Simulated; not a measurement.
## Cs2CoAgF6 (Fm-3m): G0W0 on DFT+U starts

Aim: G0W0 for Cs2CoAgF6 (Fm-3m) as the U on Co d of the start is raised.

Calculated with an electronic-structure code; G0W0 on a series of starts, plane waves, PAW.

Most raw output is cut from this account.

In doubt: one-shot GW on d or f shells is unsure, so the values of those runs are not to be relied on.

## Step 1: Starting point

Symmetry: Fm-3m, No. 225, cubic system. Conventional cell: a = 8.946 Å, b = 8.946 Å, c = 8.946 Å, α = 90.00°, β = 90.00°, γ = 90.00°. Nearest to Cs lie 12 F at 3.18 Å. Co has 6 F at 1.90 Å nearest. Nearest to Ag lie 6 F at 2.57 Å. F has 1 Co at 1.90 Å and 1 Ag at 2.57 Å and 4 Cs at 3.18 Å nearest. Farther neighbours and most contacts between anions are not listed.

The cell is the Materials Project's (PBE, PBE+U or r2SCAN) relaxed one; the ions were relaxed with PBE or PBE+U in the database cell. Spin-orbit coupling is left out unless a step names it.

## Step 2: Start PBE

Now the one-shot GW correction: screening in the RPA, then the self-energy of the levels asked for. This step takes PAW set soft_1 files.

This step: G0W0 on PBE, plane waves, PAW; PAW set soft_1.

input.yaml reads:

```yaml
crystal:
  lattice:
    - [0.0, 4.4729692616, 4.4729692616]
    - [4.4729692616, 0.0, 4.4729692616]
    - [4.4729692616, 4.4729692616, 0.0]
  atoms:
    - { symbol: Cs, position: [0.25, 0.25, 0.25] }
    - { symbol: Cs, position: [0.75, 0.75, 0.75] }
    - { symbol: Co, position: [0.0, 0.0, 0.0] }
    - { symbol: Ag, position: [0.5, 0.5, 0.5] }
    - { symbol: F, position: [0.212751416, 0.212751416, 0.787248584] }
    - { symbol: F, position: [0.212751416, 0.787248584, 0.787248584] }
    - { symbol: F, position: [0.787248584, 0.787248584, 0.212751416] }
    - { symbol: F, position: [0.212751416, 0.787248584, 0.212751416] }
    - { symbol: F, position: [0.787248584, 0.212751416, 0.787248584] }
    - { symbol: F, position: [0.787248584, 0.212751416, 0.212751416] }
kpoints:
  mp_grid: { grid: [2, 2, 2] }
hamiltonian:
  xc: pbe
  pseudopotentials: { kind: paw, paw: { folder: soft_1 } }
scf:
  occupations: { method: fixed }
gw:
  n_empty_bands: 746
  ecut_chi: 150.0
  qp_bands: [v3, c3]
  qp_kpoints: band_edges
  screening: { model: contour_deformation }
```

The run is started by

```bash
> dft run input.yaml --threads 2 --pin off --max-ram 92160MiB --backend cuda --events-out ev --progress --plain --runs-dir out --devices 1 --max-vram 13GiB
```

Run time: 16 s. Hardware: 1 × NVIDIA H100 80GB HBM3 (shared by 6 runs) with 2 threads of AMD EPYC 7R13 (Zen 3), shared host; peak memory 1.6 GiB; 15 s of CPU time.

Numbers from this step:

```yaml
bands_summed: 794
rpa_eps_infinity_on_this_mesh_eigenvalues: 3.163, 3.163, 3.163
plane_waves_in_the_screening_matrix: 725
q_points_in_the_mesh: 8
g0w0_gap_on_the_mesh: 2.951 eV
k_of_the_valence_top: 0, -0.5, -0.5
k_of_the_conduction_bottom: 0, -0.5, -0.5
starting_gap_on_the_mesh: 0.8413 eV
z_at_the_valence_top: 0.6304
z_at_the_conduction_bottom: 0.6951
least_direct_g0w0_gap_on_the_computed_points: 2.951 eV
```

The gap on the mesh goes from 0.84 eV to 2.95 eV, a correction of +2.11 eV, though a band edge has moved to another state.

## Step 3: Start PBE+U(Co-d,4)

A Hubbard term shifts the chosen shell in the start, and with it the screening and the orbitals.

This step: G0W0 on PBE+U, plane waves, PAW; PAW set soft_1.

Changes to input.yaml since step 2:

```diff
@@ -20,2 +20,5 @@
   xc: pbe
+  hubbard:
+    projectors: ortho-atomic
+    sites: [{ species: Co, l: d, u_eff: 4.0 }]
   pseudopotentials: { kind: paw, paw: { folder: soft_1 } }
```

Elapsed: 13 s, on 1 × NVIDIA H100 80GB HBM3 (shared by 6 runs) with 2 threads; peak memory 1.6 GiB.

Numbers from this step:

* bands summed: 794
* RPA ε∞ on this mesh (eigenvalues): 3.038, 3.038, 3.038
* plane waves in the screening matrix: 725
* q-points in the mesh: 8
* G0W0 gap on the mesh: 4.411 eV
* k of the valence top: 0, -0.5, -0.5
* k of the conduction bottom: 0, -0.5, -0.5
* starting gap on the mesh: 2.464 eV
* Z at the valence top: 0.6840
* Z at the conduction bottom: 0.7076
* least direct G0W0 gap on the computed points: 4.411 eV

Against the run with 2×2×2 mesh, 746 empty bands, screening to 150 eV, PAW set soft_1 files on PBE, the gap moves by +1.46 eV, while the start moved by +1.62 eV.

## Step 4: Start PBE+U(Co-d,8)

Changes to input.yaml since step 3:

```diff
@@ -22,3 +22,3 @@
     projectors: ortho-atomic
-    sites: [{ species: Co, l: d, u_eff: 4.0 }]
+    sites: [{ species: Co, l: d, u_eff: 8.0 }]
   pseudopotentials: { kind: paw, paw: { folder: soft_1 } }
```

It took 17 s on 1 × NVIDIA H100 80GB HBM3 (shared by 6 runs) with 2 threads; peak memory 1.5 GiB; 16 s of CPU time.

Numbers from this step:

```
bands summed                                 : 794
RPA ε∞ on this mesh (eigenvalues)            : 2.916, 2.916, 2.916
plane waves in the screening matrix          : 725
G0W0 gap on the mesh                         : 4.979 eV
k of the valence top                         : 0, 0, -0.5
k of the conduction bottom                   : 0, -0.5, -0.5
starting gap on the mesh                     : 2.642 eV
least direct G0W0 gap on the computed points : 5.323 eV
```

Against the run with 2×2×2 mesh, 746 empty bands, screening to 150 eV, PAW set soft_1 files on PBE+U(Co-d,4), the gap moves by +0.57 eV, while the start moved by +0.18 eV.

## Step 5: Start PBE+U(Co-d,10)

Changes to input.yaml since step 4:

```diff
@@ -22,3 +22,3 @@
     projectors: ortho-atomic
-    sites: [{ species: Co, l: d, u_eff: 8.0 }]
+    sites: [{ species: Co, l: d, u_eff: 10.0 }]
   pseudopotentials: { kind: paw, paw: { folder: soft_1 } }
```

It took 19 s on 1 × NVIDIA H100 80GB HBM3 (shared by 6 runs) with 2 threads; peak memory 1.5 GiB.

This step gave:

- bands summed: 794
- RPA ε∞ on this mesh (eigenvalues): 2.855, 2.855, 2.855
- plane waves in the screening matrix: 725
- G0W0 gap on the mesh: 4.922 eV
- k of the valence top: 0, 0, -0.5
- k of the conduction bottom: 0, -0.5, -0.5
- starting gap on the mesh: 2.749 eV
- least direct G0W0 gap on the computed points: 5.275 eV

Against the run with 2×2×2 mesh, 746 empty bands, screening to 150 eV, PAW set soft_1 files on PBE+U(Co-d,8), the gap moves by −0.06 eV, while the start moved by +0.11 eV.

## Step 6: The series

All with 2×2×2 mesh, 746 empty bands, screening to 150 eV, PAW set soft_1 files. Times are wall times on 1 × NVIDIA H100 80GB HBM3 (shared by 6 runs) with 2 threads of AMD EPYC 7R13 (Zen 3), shared host, good to a factor of about two.

```csv
U on Co d (eV),starting gap (eV),G0W0 gap (eV),shift (eV),mean RPA ε∞,time
0,0.84,2.95,+2.11,3.16,16 s
4,2.46,4.41,+1.95,3.04,13 s
8,2.64,4.98,+2.34,2.92,17 s
10,2.75,4.92,+2.17,2.85,19 s
```

## Step 7: Results

| Quantity | Value |
| --- | --- |
| PBE | start 0.84 eV, G0W0 2.95 eV |
| PBE+U(Co-d,4) | start 2.46 eV, G0W0 4.41 eV |
| PBE+U(Co-d,8) | start 2.64 eV, G0W0 4.98 eV |
| PBE+U(Co-d,10) | start 2.75 eV, G0W0 4.92 eV |
| known limits | not at the basis limit; no spin polarisation; d shell near the gap, gap tends to lie low; d states lean on the start; no spin-orbit coupling; coarse k mesh |

**Reading.** From 0 to 10 eV the starting gap changes by +1.91 eV and the G0W0 gap by +1.97 eV, while the mean ε∞ goes from 3.16 to 2.85. The correction stays positive over the whole series, so no start here reproduces itself. Bands and cutoff are finite, so the gap is not at the basis limit. The miss can reach some tenths of an eV and take either sign; the mesh is an error of its own. The 2×2×2 mesh is coarse for this cell (its supercell is 13 Å along the shortest edge). The RPA ε∞ on it, from the PBE start, is 3.16; such meshes misread the long-range screening, most where the gap is narrow. The runs have no spin polarisation. For a closed low-spin shell that is the natural state; where a d or f shell is open it is a constraint, and the gap is then not the crystal's own. A d shell, filled or nearly so, lies near the gap. One-shot GW converges very slowly in bands there, not always from below, and on a semilocal start the gap tends to come out low; starts rich in exact exchange can overshoot instead. With d states at the gap, one-shot GW leans hard on its start. The many-body steps are scalar-relativistic: spin-orbit coupling is not in them.

[Paths, hosts, dates, memory and timing lines, banners, echoed tables and standing remarks are left out of the program output.]

[Logs are printed without paths, hosts, clocks, repeated set-up lines and the standing remarks that a program may print on its own settings, such as how far it seeks lower states.]

[Runs of the session that timed out or met a known fault of the program may be left out.]

[Cells called generated may have been cut or substituted from an entry of the Crystallography Open Database or the Materials Project.]

[Hosts, paths, dates, database ids (printed as entryN), source tags and the programs' standing remarks are cut or masked in the printed files.]
